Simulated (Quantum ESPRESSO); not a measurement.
## Strain and the band edges of BP

What does a small strain do to the gap and valleys of BP?

Program: Quantum ESPRESSO 7.5. Level of theory: DFT LDA, scalar-relativistic, plane waves, GBRV ultrasoft pseudopotentials. Results are calculated unless marked as measured.

### 1. Set-up

Symmetry: F-43m, No. 216, cubic system. Conventional cell: a = 4.538 Å, b = 4.538 Å, c = 4.538 Å, α = 90.00°, β = 90.00°, γ = 90.00°. B has 4 P at 1.97 Å nearest. Nearest to P lie 4 B at 1.97 Å. Farther neighbours are not listed.

As a file:

```cif
data_structure
_symmetry_space_group_name_H-M 'P 1'
_symmetry_Int_Tables_number 1
_cell_length_a 3.2089
_cell_length_b 3.2089
_cell_length_c 3.2089
_cell_angle_alpha 60.000
_cell_angle_beta 60.000
_cell_angle_gamma 60.000
_cell_volume 23.36
loop_
_atom_site_label
_atom_site_type_symbol
_atom_site_fract_x
_atom_site_fract_y
_atom_site_fract_z
_atom_site_occupancy
B1 B 0.00000 0.00000 0.00000 1
P2 P 0.25000 0.25000 0.25000 1
```

### 2. Ground state

The self-consistent density of the unstrained cell, on which its band runs build.

File scf.in:

```
 &control
    calculation='scf',
    prefix='x',
    outdir='./tmp',
    pseudo_dir='./pseudo',
    tprnfor=.true.,
    tstress=.true.,
 /
 &system
    ibrav=0,
    nat=2,
    ntyp=2,
    ecutwfc=40.0,
    ecutrho=240.0,
    occupations='fixed',
    nbnd=6,
 /
 &electrons
    conv_thr=1.0d-12,
    mixing_beta=0.7,
    electron_maxstep=100,
 /
ATOMIC_SPECIES
 B      10.8100  B.upf
 P      30.9738  P.upf
CELL_PARAMETERS angstrom
     0.000000000    2.269000000    2.269000000
     2.269000000    0.000000000    2.269000000
     2.269000000    2.269000000    0.000000000
ATOMIC_POSITIONS crystal
 B      0.000000000   0.000000000   0.000000000
 P      0.250000000   0.250000000   0.250000000
K_POINTS automatic
 10 10 10 0 0 0
```

Run with:

```
$ OMP_NUM_THREADS=1 mpirun -n 4 pw.x -nk 4 -in scf.in > scf.out
```

Log:

```text
Program PWSCF v.7.5

     This program is part of the open-source Quantum ESPRESSO suite
     for quantum simulation of materials; please cite
         "P. Giannozzi et al., J. Phys.:Condens. Matter 21 395502 (2009);
         "P. Giannozzi et al., J. Phys.:Condens. Matter 29 465901 (2017);
         "P. Giannozzi et al., J. Chem. Phys. 152 154105 (2020);
     in publications or presentations arising from this work. More details at

     Message from routine setup:
[...]
Total force =     0.000000     Total SCF correction =     0.000000

     Computing stress (Cartesian axis) and pressure

          total   stress  (Ry/bohr**3)                   (kbar)     P=      -49.32
[...]
0.00000000  -0.00033527   0.00000000            0.00      -49.32        0.00
   0.00000000   0.00000000  -0.00033527            0.00        0.00      -49.32

     Writing all to output data dir ./tmp/x.save/ :
     XML data file, charge density, pseudopotentials, collected wavefunctions

   JOB DONE.
[key lines of the parts left out:]
!    total energy              =     -22.00961529 Ry
convergence has been achieved in  15 iterations
```

Run time: 2.3 s. Hardware: 4 MPI ranks of Arm Neoverse V2, shared host; peak memory 0.08 GiB.

This step gave:

- free energy: -299.4561 eV
- energy per atom: -149.7280 eV
- volume per atom: 11.68 Å³
- pressure: -4.932 GPa
- gap on the ground-state mesh: 1.185 eV

At this level the gap is 1.19 eV on the k-mesh of the self-consistent run, which can miss the band edges.

### 3. Effective masses

The curvature is taken from levels at small steps around each extremum, in 13 directions and at two step lengths.

File bands.in:

```
 &control
  verbosity = 'high'
    calculation='bands',
    prefix='x',
    outdir='./tmp',
    pseudo_dir='./pseudo',
 /
 &system
  nbnd = 12
    ibrav=0,
    nat=2,
    ntyp=2,
    ecutwfc=40.0,
    ecutrho=240.0,
    occupations='fixed',
 /
 &electrons
  diago_full_acc = .true.
  diago_thr_init = 1.0d-9
    conv_thr=1.0d-12,
    mixing_beta=0.7,
    electron_maxstep=100,
 /
ATOMIC_SPECIES
 B      10.8100  B.upf
 P      30.9738  P.upf
CELL_PARAMETERS angstrom
     0.000000000    2.269000000    2.269000000
     2.269000000    0.000000000    2.269000000
     2.269000000    2.269000000    0.000000000
ATOMIC_POSITIONS crystal
 B      0.000000000   0.000000000   0.000000000
 P      0.250000000   0.250000000   0.250000000
K_POINTS crystal
 106
   0.000000000  0.412558496  0.412558496 1
   0.000000000  0.427003399  0.427003399 1
   0.014444903  0.412558496  0.427003399 1
   0.014444903  0.427003399  0.412558496 1
   0.010214089  0.422772585  0.432986673 1
  -0.010214089  0.422772585  0.412558496 1
   0.010214089  0.432986673  0.422772585 1
  -0.010214089  0.412558496  0.422772585 1
      [... 98 more points cut here ...]
```

Run with:

```
$ OMP_NUM_THREADS=1 mpirun -n 4 pw.x -nk 4 -in bands.in > bands.out
```

Log:

```text
[banner, memory and clock lines left out]
Program PWSCF v.7.5

     Atomic positions and unit cell read from directory:
     ./tmp/x.save/

     Message from routine setup:
     using ibrav=0 with symmetry is DISCOURAGED, use correct ibrav instead

     G-vector sticks info

     bravais-lattice index     =            0
     lattice parameter (alat)  =       6.0638  a.u.
     unit-cell volume          =     157.6631 (a.u.)^3
     number of atoms/cell      =            2
     number of atomic types    =            2
     number of electrons       =         8.00
[...]
23.6804  25.0003  27.1270  27.4485

          k = 0.5834 0.0204-0.0000 (   675 PWs)   bands (ev):

    -2.5531   1.7263   5.0613   5.0691  10.2221  11.1690  20.0538  20.0958
    23.5368  24.8166  26.9234  27.7184

          k = 0.5834-0.0000 0.0204 (   675 PWs)   bands (ev):

    -2.5531   1.7263   5.0613   5.0691  10.2221  11.1690  20.0538  20.0958
    23.5368  24.8166  26.9234  27.7184

     [... levels at further points cut ...]
          k = 0.0088-0.0088-0.0088 (   645 PWs)   bands (ev):

    -6.3838   8.9877   9.0082   9.0082  12.3946  12.3946  12.3991  16.3798
    20.2857  21.0445  21.0445  24.5334

     XML data file, pseudopotentials, collected wavefunctions
```

Elapsed: 5.9 s, on 4 MPI ranks; peak memory 0.09 GiB.

Numbers from this step:

- gap: 1.181 eV
- least direct gap at the extrema: 3.374 eV

Principal masses from central differences at 0.008 and 0.03 1/Å; none where several bands meet, where no mass tensor could be fitted or where the gap at the point is too small for a parabola; 0.04 and 0.08 1/Å away from Γ, extrapolated to zero step, since the plane-wave count jumps with k. Band extrema:

```
      band     point  k1      k2      k3  valleys in the zone  degeneracy  E - E_VBM (eV)  direct gap there (eV)  m1 (m_e)  m2 (m_e)  m3 (m_e)  DOS mass of one valley (m_e)  conductivity mass (m_e)  non-parabolicity (1/eV)
conduction  Γ-X 0.83   0  0.4126  0.4126                    6           1           1.181                  5.116     0.224     0.224      1.22                         0.395                    0.308                        -
   valence         Γ   0       0       0                    1           3               0                  3.374         -         -         -                             -                        -                        -
```

The refined gap is 1.181 eV, 4 meV under the value on the ground-state mesh, which misses an extremum. The valence top is threefold here, which spin–orbit coupling would split.

### 4. Ground state of the strained cell: uniform, +1 %

Uniform scaling of the cell gives the volume potentials and the stiffness against it.

The cell differs from the one that the last finished run ended in (a 3.209 → 3.241 Å, b 3.209 → 3.241 Å, c 3.209 → 3.241 Å).

scf.in, as its differences from that of step 2:

```diff
@@ -18,3 +18,3 @@
  &electrons
-    conv_thr=1.0d-12,
+    conv_thr=1.0d-10,
     mixing_beta=0.7,
@@ -26,5 +26,5 @@
 CELL_PARAMETERS angstrom
-     0.000000000    2.269000000    2.269000000
-     2.269000000    0.000000000    2.269000000
-     2.269000000    2.269000000    0.000000000
+     0.000000000    2.291690000    2.291690000
+     2.291690000    0.000000000    2.291690000
+     2.291690000    2.291690000    0.000000000
 ATOMIC_POSITIONS crystal
@@ -33,2 +33,2 @@
 K_POINTS automatic
- 10 10 10 0 0 0
+ 8 8 8 0 0 0
```

Run with:

```
$ OMP_NUM_THREADS=1 mpirun -n 4 pw.x -nk 4 -in scf.in > scf.out
```

Log:

```text
[banner, memory and clock lines left out]
Program PWSCF v.7.5

     Message from routine setup:
     using ibrav=0 with symmetry is DISCOURAGED, use correct ibrav instead

     G-vector sticks info

     bravais-lattice index     =            0
     lattice parameter (alat)  =       6.1245  a.u.
     unit-cell volume          =     162.4405 (a.u.)^3
     number of atoms/cell      =            2
     number of atomic types    =            2
     number of electrons       =         8.00
[...]
atom    2 type  2   force =     0.00000000    0.00000000    0.00000000

     Total force =     0.000000     Total SCF correction =     0.000000

     Computing stress (Cartesian axis) and pressure

          total   stress  (Ry/bohr**3)                   (kbar)     P=      -93.18
[...]
-0.00000000  -0.00063346  -0.00000000           -0.00      -93.18       -0.00
  -0.00000000  -0.00000000  -0.00063346           -0.00       -0.00      -93.18

     XML data file, charge density, pseudopotentials, collected wavefunctions
[key lines of the parts left out:]
!    total energy              =     -22.00715751 Ry
convergence has been achieved in  11 iterations
```

Wall time 1.7 s (4 MPI ranks); peak memory 0.23 GiB; 6.5 s of CPU time.

The run ends at a pressure of -9.32 GPa.

### 5. Strained cell: uniform, +1 %

The levels at the band extrema in this cell.

File bands.in:

```
 &control
  verbosity = 'high'
    calculation='bands',
    prefix='x',
    outdir='./tmp',
    pseudo_dir='./pseudo',
 /
 &system
  nbnd = 12
    ibrav=0,
    nat=2,
    ntyp=2,
    ecutwfc=40.0,
    ecutrho=240.0,
    occupations='fixed',
 /
 &electrons
  diago_full_acc = .true.
  diago_thr_init = 1.0d-9
    conv_thr=1.0d-10,
    mixing_beta=0.7,
    electron_maxstep=100,
 /
ATOMIC_SPECIES
 B      10.8100  B.upf
 P      30.9738  P.upf
CELL_PARAMETERS angstrom
     0.000000000    2.291690000    2.291690000
     2.291690000    0.000000000    2.291690000
     2.291690000    2.291690000    0.000000000
ATOMIC_POSITIONS crystal
 B      0.000000000   0.000000000   0.000000000
 P      0.250000000   0.250000000   0.250000000
K_POINTS crystal
 4
   0.000000000  0.412558496  0.412558496 1
   0.412558496  0.000000000  0.412558496 1
   0.412558496  0.412558496  0.000000000 1
   0.000000000  0.000000000  0.000000000 1
```

Run with:

```
$ OMP_NUM_THREADS=1 mpirun -n 4 pw.x -nk 4 -in bands.in > bands.out
```

Log:

```text
[banner, memory and clock lines left out]
Program PWSCF v.7.5

     Atomic positions and unit cell read from directory:
     ./tmp/x.save/

     Message from routine setup:
     using ibrav=0 with symmetry is DISCOURAGED, use correct ibrav instead

     G-vector sticks info

     bravais-lattice index     =            0
     lattice parameter (alat)  =       6.1245  a.u.
     unit-cell volume          =     162.4405 (a.u.)^3
     number of atoms/cell      =            2
     number of atomic types    =            2
     number of electrons       =         8.00
[...]
-2.8001   1.4256   4.7828   4.7828   9.8321  10.7781  19.4541  19.4541
    22.7802  24.2641  26.1295  26.9842

          k =-0.0000 0.5834 0.0000 (   700 PWs)   bands (ev):

    -2.8001   1.4256   4.7828   4.7828   9.8321  10.7781  19.4541  19.4541
    22.7802  24.2641  26.1295  26.9842

          k = 0.0000-0.0000 0.5834 (   700 PWs)   bands (ev):

    -2.8001   1.4256   4.7828   4.7828   9.8321  10.7781  19.4541  19.4541
    22.7802  24.2641  26.1295  26.9842

          k = 0.0000 0.0000 0.0000 (   725 PWs)   bands (ev):

    -6.5239   8.6152   8.6152   8.6152  11.9449  11.9449  11.9449  15.5244
    19.6726  20.5792  20.5792  23.9801

     XML data file, pseudopotentials, collected wavefunctions
```

Run time: 1 s. Hardware: 4 MPI ranks; peak memory 0.23 GiB; 3.6 s of CPU time.

From the highest filled level of the list; bands 1 to 4 are filled. Levels at the listed points:

```
    k1      k2      k3  band 2 (eV)  band 3 (eV)  band 4 (eV)  band 5 (eV)  band 6 (eV)  band 7 (eV)
     0  0.4126  0.4126        -7.19       -3.833       -3.833        1.217        2.163        10.84
0.4126       0  0.4126        -7.19       -3.833       -3.833        1.217        2.163        10.84
0.4126  0.4126       0        -7.19       -3.833       -3.833        1.217        2.163        10.84
     0       0       0            0            0            0         3.33         3.33         3.33
```

### 6. Ground state of the strained cell: uniform, -1 %

The same strain reversed: the difference of the two runs gives the linear term.

The cell differs from the one that the last finished run ended in (a 3.241 → 3.177 Å, b 3.241 → 3.177 Å, c 3.241 → 3.177 Å).

scf.in, as its differences from that of step 4:

```diff
@@ -26,5 +26,5 @@
 CELL_PARAMETERS angstrom
-     0.000000000    2.291690000    2.291690000
-     2.291690000    0.000000000    2.291690000
-     2.291690000    2.291690000    0.000000000
+     0.000000000    2.246310000    2.246310000
+     2.246310000    0.000000000    2.246310000
+     2.246310000    2.246310000    0.000000000
 ATOMIC_POSITIONS crystal
```

Run with:

```
$ OMP_NUM_THREADS=1 mpirun -n 4 pw.x -nk 4 -in scf.in > scf.out
```

Log:

```text
[banner, memory and clock lines left out]
Program PWSCF v.7.5

     Message from routine setup:
     using ibrav=0 with symmetry is DISCOURAGED, use correct ibrav instead

     G-vector sticks info

     bravais-lattice index     =            0
     lattice parameter (alat)  =       6.0032  a.u.
     unit-cell volume          =     152.9804 (a.u.)^3
     number of atoms/cell      =            2
     number of atomic types    =            2
     number of electrons       =         8.00
[...]
atom    2 type  2   force =     0.00000000    0.00000000    0.00000000

     Total force =     0.000000     Total SCF correction =     0.000000

     Computing stress (Cartesian axis) and pressure

          total   stress  (Ry/bohr**3)                   (kbar)     P=        0.81
[...]
-0.00000000   0.00000552   0.00000000           -0.00        0.81        0.00
   0.00000000   0.00000000   0.00000552            0.00        0.00        0.81

     XML data file, charge density, pseudopotentials, collected wavefunctions
[key lines of the parts left out:]
!    total energy              =     -22.01025131 Ry
convergence has been achieved in  13 iterations
```

It took 1.8 s on 4 MPI ranks; peak memory 0.23 GiB.

The run ends at a pressure of 0.08 GPa.

### 7. Strained cell: uniform, -1 %

bands.in, as its differences from that of step 5:

```diff
@@ -27,5 +27,5 @@
 CELL_PARAMETERS angstrom
-     0.000000000    2.291690000    2.291690000
-     2.291690000    0.000000000    2.291690000
-     2.291690000    2.291690000    0.000000000
+     0.000000000    2.246310000    2.246310000
+     2.246310000    0.000000000    2.246310000
+     2.246310000    2.246310000    0.000000000
 ATOMIC_POSITIONS crystal
```

Run with:

```
$ OMP_NUM_THREADS=1 mpirun -n 4 pw.x -nk 4 -in bands.in > bands.out
```

Log:

```text
[banner, memory and clock lines left out]
Program PWSCF v.7.5

     Atomic positions and unit cell read from directory:
     ./tmp/x.save/

     Message from routine setup:
     using ibrav=0 with symmetry is DISCOURAGED, use correct ibrav instead

     G-vector sticks info

     bravais-lattice index     =            0
     lattice parameter (alat)  =       6.0032  a.u.
     unit-cell volume          =     152.9804 (a.u.)^3
     number of atoms/cell      =            2
     number of atomic types    =            2
     number of electrons       =         8.00
[...]
-2.3047   2.0397   5.3871   5.3871  10.5700  11.5237  20.7583  20.7583
    24.3456  25.4055  27.9455  28.4303

          k =-0.0000 0.5834 0.0000 (   660 PWs)   bands (ev):

    -2.3047   2.0397   5.3871   5.3871  10.5700  11.5237  20.7583  20.7583
    24.3456  25.4055  27.9455  28.4303

          k = 0.0000-0.0000 0.5834 (   660 PWs)   bands (ev):

    -2.3047   2.0397   5.3871   5.3871  10.5700  11.5237  20.7583  20.7583
    24.3456  25.4055  27.9455  28.4303

          k = 0.0000 0.0000 0.0000 (   645 PWs)   bands (ev):

    -6.2431   9.4262   9.4262   9.4262  12.8472  12.8472  12.8472  17.2464
    20.9025  21.5577  21.5577  25.1219

     XML data file, pseudopotentials, collected wavefunctions
```

Wall time 1 s (4 MPI ranks); peak memory 0.23 GiB.

From the highest filled level of the list; bands 1 to 4 are filled. Levels at the listed points:

```
    k1      k2      k3  band 2 (eV)  band 3 (eV)  band 4 (eV)  band 5 (eV)  band 6 (eV)  band 7 (eV)
     0  0.4126  0.4126       -7.387       -4.039       -4.039        1.144        2.098        11.33
0.4126       0  0.4126       -7.387       -4.039       -4.039        1.144        2.098        11.33
0.4126  0.4126       0       -7.387       -4.039       -4.039        1.144        2.098        11.33
     0       0       0            0            0            0        3.421        3.421        3.421
```

### 8. Ground state of the strained cell: along z, +1 %

A stretch along z lowers the symmetry: it can split degenerate edges and shift valleys on the z axis against those on x and y.

The cell differs from the one that the last finished run ended in (a 3.177 → 3.225 Å, b 3.177 → 3.225 Å, c 3.177 → 3.209 Å, γ 60.0 → 59.7°).

scf.in, as its differences from that of step 6:

```diff
@@ -26,5 +26,5 @@
 CELL_PARAMETERS angstrom
-     0.000000000    2.246310000    2.246310000
-     2.246310000    0.000000000    2.246310000
-     2.246310000    2.246310000    0.000000000
+     0.000000000    2.269000000    2.291690000
+     2.269000000    0.000000000    2.291690000
+     2.269000000    2.269000000    0.000000000
 ATOMIC_POSITIONS crystal
```

Run with:

```
$ OMP_NUM_THREADS=1 mpirun -n 4 pw.x -nk 4 -in scf.in > scf.out
```

Log:

```text
[banner, memory and clock lines left out]
Program PWSCF v.7.5

     Message from routine setup:
     using ibrav=0 with symmetry is DISCOURAGED, use correct ibrav instead

     G-vector sticks info

     bravais-lattice index     =            0
     lattice parameter (alat)  =       6.0942  a.u.
     unit-cell volume          =     159.2397 (a.u.)^3
     number of atoms/cell      =            2
     number of atomic types    =            2
     number of electrons       =         8.00
[...]
atom    2 type  2   force =    -0.00000000    0.00000000   -0.00000000

     Total force =     0.000000     Total SCF correction =     0.000000

     Computing stress (Cartesian axis) and pressure

          total   stress  (Ry/bohr**3)                   (kbar)     P=      -64.44
[...]
-0.00000000  -0.00037779  -0.00000000           -0.00      -55.58       -0.00
   0.00000000   0.00000000  -0.00055866            0.00        0.00      -82.18

     XML data file, charge density, pseudopotentials, collected wavefunctions
[key lines of the parts left out:]
!    total energy              =     -22.00877443 Ry
convergence has been achieved in  12 iterations
```

Wall time 2.4 s (4 MPI ranks); peak memory 0.23 GiB; 9.4 s of CPU time.

The run ends at a pressure of -6.44 GPa.

### 9. Strained cell: along z, +1 %

bands.in, as its differences from that of step 7:

```diff
@@ -27,5 +27,5 @@
 CELL_PARAMETERS angstrom
-     0.000000000    2.246310000    2.246310000
-     2.246310000    0.000000000    2.246310000
-     2.246310000    2.246310000    0.000000000
+     0.000000000    2.269000000    2.291690000
+     2.269000000    0.000000000    2.291690000
+     2.269000000    2.269000000    0.000000000
 ATOMIC_POSITIONS crystal
```

Run with:

```
$ OMP_NUM_THREADS=1 mpirun -n 4 pw.x -nk 4 -in bands.in > bands.out
```

Log:

```text
[banner, memory and clock lines left out]
Program PWSCF v.7.5

     Atomic positions and unit cell read from directory:
     ./tmp/x.save/

     Message from routine setup:
     using ibrav=0 with symmetry is DISCOURAGED, use correct ibrav instead

     G-vector sticks info

     bravais-lattice index     =            0
     lattice parameter (alat)  =       6.0942  a.u.
     unit-cell volume          =     159.2397 (a.u.)^3
     number of atoms/cell      =            2
     number of atomic types    =            2
     number of electrons       =         8.00
[...]
-2.6134   1.6615   4.9368   4.9579  10.0316  10.9888  19.7542  20.0028
    23.3107  24.6257  26.7415  27.3265

          k = 0.0000 0.5864-0.0000 (   680 PWs)   bands (ev):

    -2.6134   1.6615   4.9368   4.9579  10.0316  10.9888  19.7542  20.0028
    23.3107  24.6257  26.7415  27.3265

          k =-0.0000 0.0000 0.5806 (   676 PWs)   bands (ev):

    -2.6860   1.5549   5.0463   5.0463  10.1584  11.0907  19.8834  19.8834
    23.2183  24.6878  26.6645  27.4146

          k = 0.0000 0.0000 0.0000 (   685 PWs)   bands (ev):

    -6.4323   8.8156   8.9132   8.9132  12.2212  12.2212  12.2761  16.0862
    20.0735  20.7690  21.0269  24.1201

     XML data file, pseudopotentials, collected wavefunctions
```

It took 1 s on 4 MPI ranks; peak memory 0.23 GiB.

From the highest filled level of the list; bands 1 to 4 are filled. Levels at the listed points:

```
    k1      k2      k3  band 2 (eV)  band 3 (eV)  band 4 (eV)  band 5 (eV)  band 6 (eV)  band 7 (eV)
     0  0.4126  0.4126       -7.252       -3.976       -3.955        1.118        2.076        10.84
0.4126       0  0.4126       -7.252       -3.976       -3.955        1.118        2.076        10.84
0.4126  0.4126       0       -7.358       -3.867       -3.867        1.245        2.178        10.97
     0       0       0      -0.0976            0            0        3.308        3.308        3.363
```

(Part 1 of 2 ends here.)

[Launcher and loader lines and one remark on files are left out of these logs.]

[Logs are printed without paths, hosts, clocks, repeated set-up lines and the standing remarks that a program may print on its own settings, such as how far it seeks lower states.]

[Hosts, paths, dates, database ids (printed as entryN), source tags and the programs' standing remarks are cut or masked in the printed files.]
